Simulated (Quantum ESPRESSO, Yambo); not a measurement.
Planning a run of Yambo 5.3.0 on WS2 (Tungstenite). The input:

```
HF_and_locXC
gw0
dyson
ppa
em1d
rim_cut
RandQpts= 1000000
RandGvec= 1 RL
EXXRLvcs= 62 Ry
VXCRLvcs= 248 Ry
Chimod= "HARTREE"
% BndsRnXp
 1 | 117 |
%
NGsBlkXp= 7.5 Ry
% LongDrXp
 1 | 1 | 1 |
%
% GbndRnge
 1 | 56 |
%
DysSolver= "n"
ExtendOut
PPAPntXp= 27.21138 eV
% QPkrange
 1 | 1 | 25 | 28 |
 9 | 9 | 25 | 28 |
 13 | 13 | 25 | 28 |
%
GTermKind= "BG"
GTermEn= 40.81708 eV
```

```sh
OMP_NUM_THREADS=2 mpirun -n 2 yambo -F gw5.in -J gw5,gw1_W -C gw5 > gw5.log
```

The stored states that it reads are on a 6×6×2 mesh. The structure is hexagonal, space group P6_3/mmc (No. 194). Conventional cell: a = 3.153 Å, b = 3.153 Å, c = 12.323 Å, α = 90.00°, β = 90.00°, γ = 120.00°. Nearest to W lie 6 S at 2.40 Å. S has 3 W at 2.40 Å nearest. Farther neighbours and most contacts between anions are not listed.

Q: Estimate wall time and host memory on 2 MPI ranks of Intel Xeon Platinum 8175M at 2.50GHz (Skylake/Cascade Lake), shared host.

It took 3 min; on shared hardware allow 89 s to 6 min. Peak host memory was 1.5 GiB.

The screening grows as filled bands × empty bands × pairs of k points, times the square of the screening basis for the matrix.

[Paths, hosts, dates, memory and timing lines, banners, echoed tables and standing remarks are left out of the program output.]

[Logs are printed without paths, hosts, clocks, repeated set-up lines and the standing remarks that a program may print on its own settings, such as how far it seeks lower states.]

[Runs of the session that timed out or met a known fault of the program may be left out.]

[Hosts, paths, dates, database ids (printed as entryN), source tags and the programs' standing remarks are cut or masked in the printed files.]

[This study's Quantum ESPRESSO runs used version 7.5.]
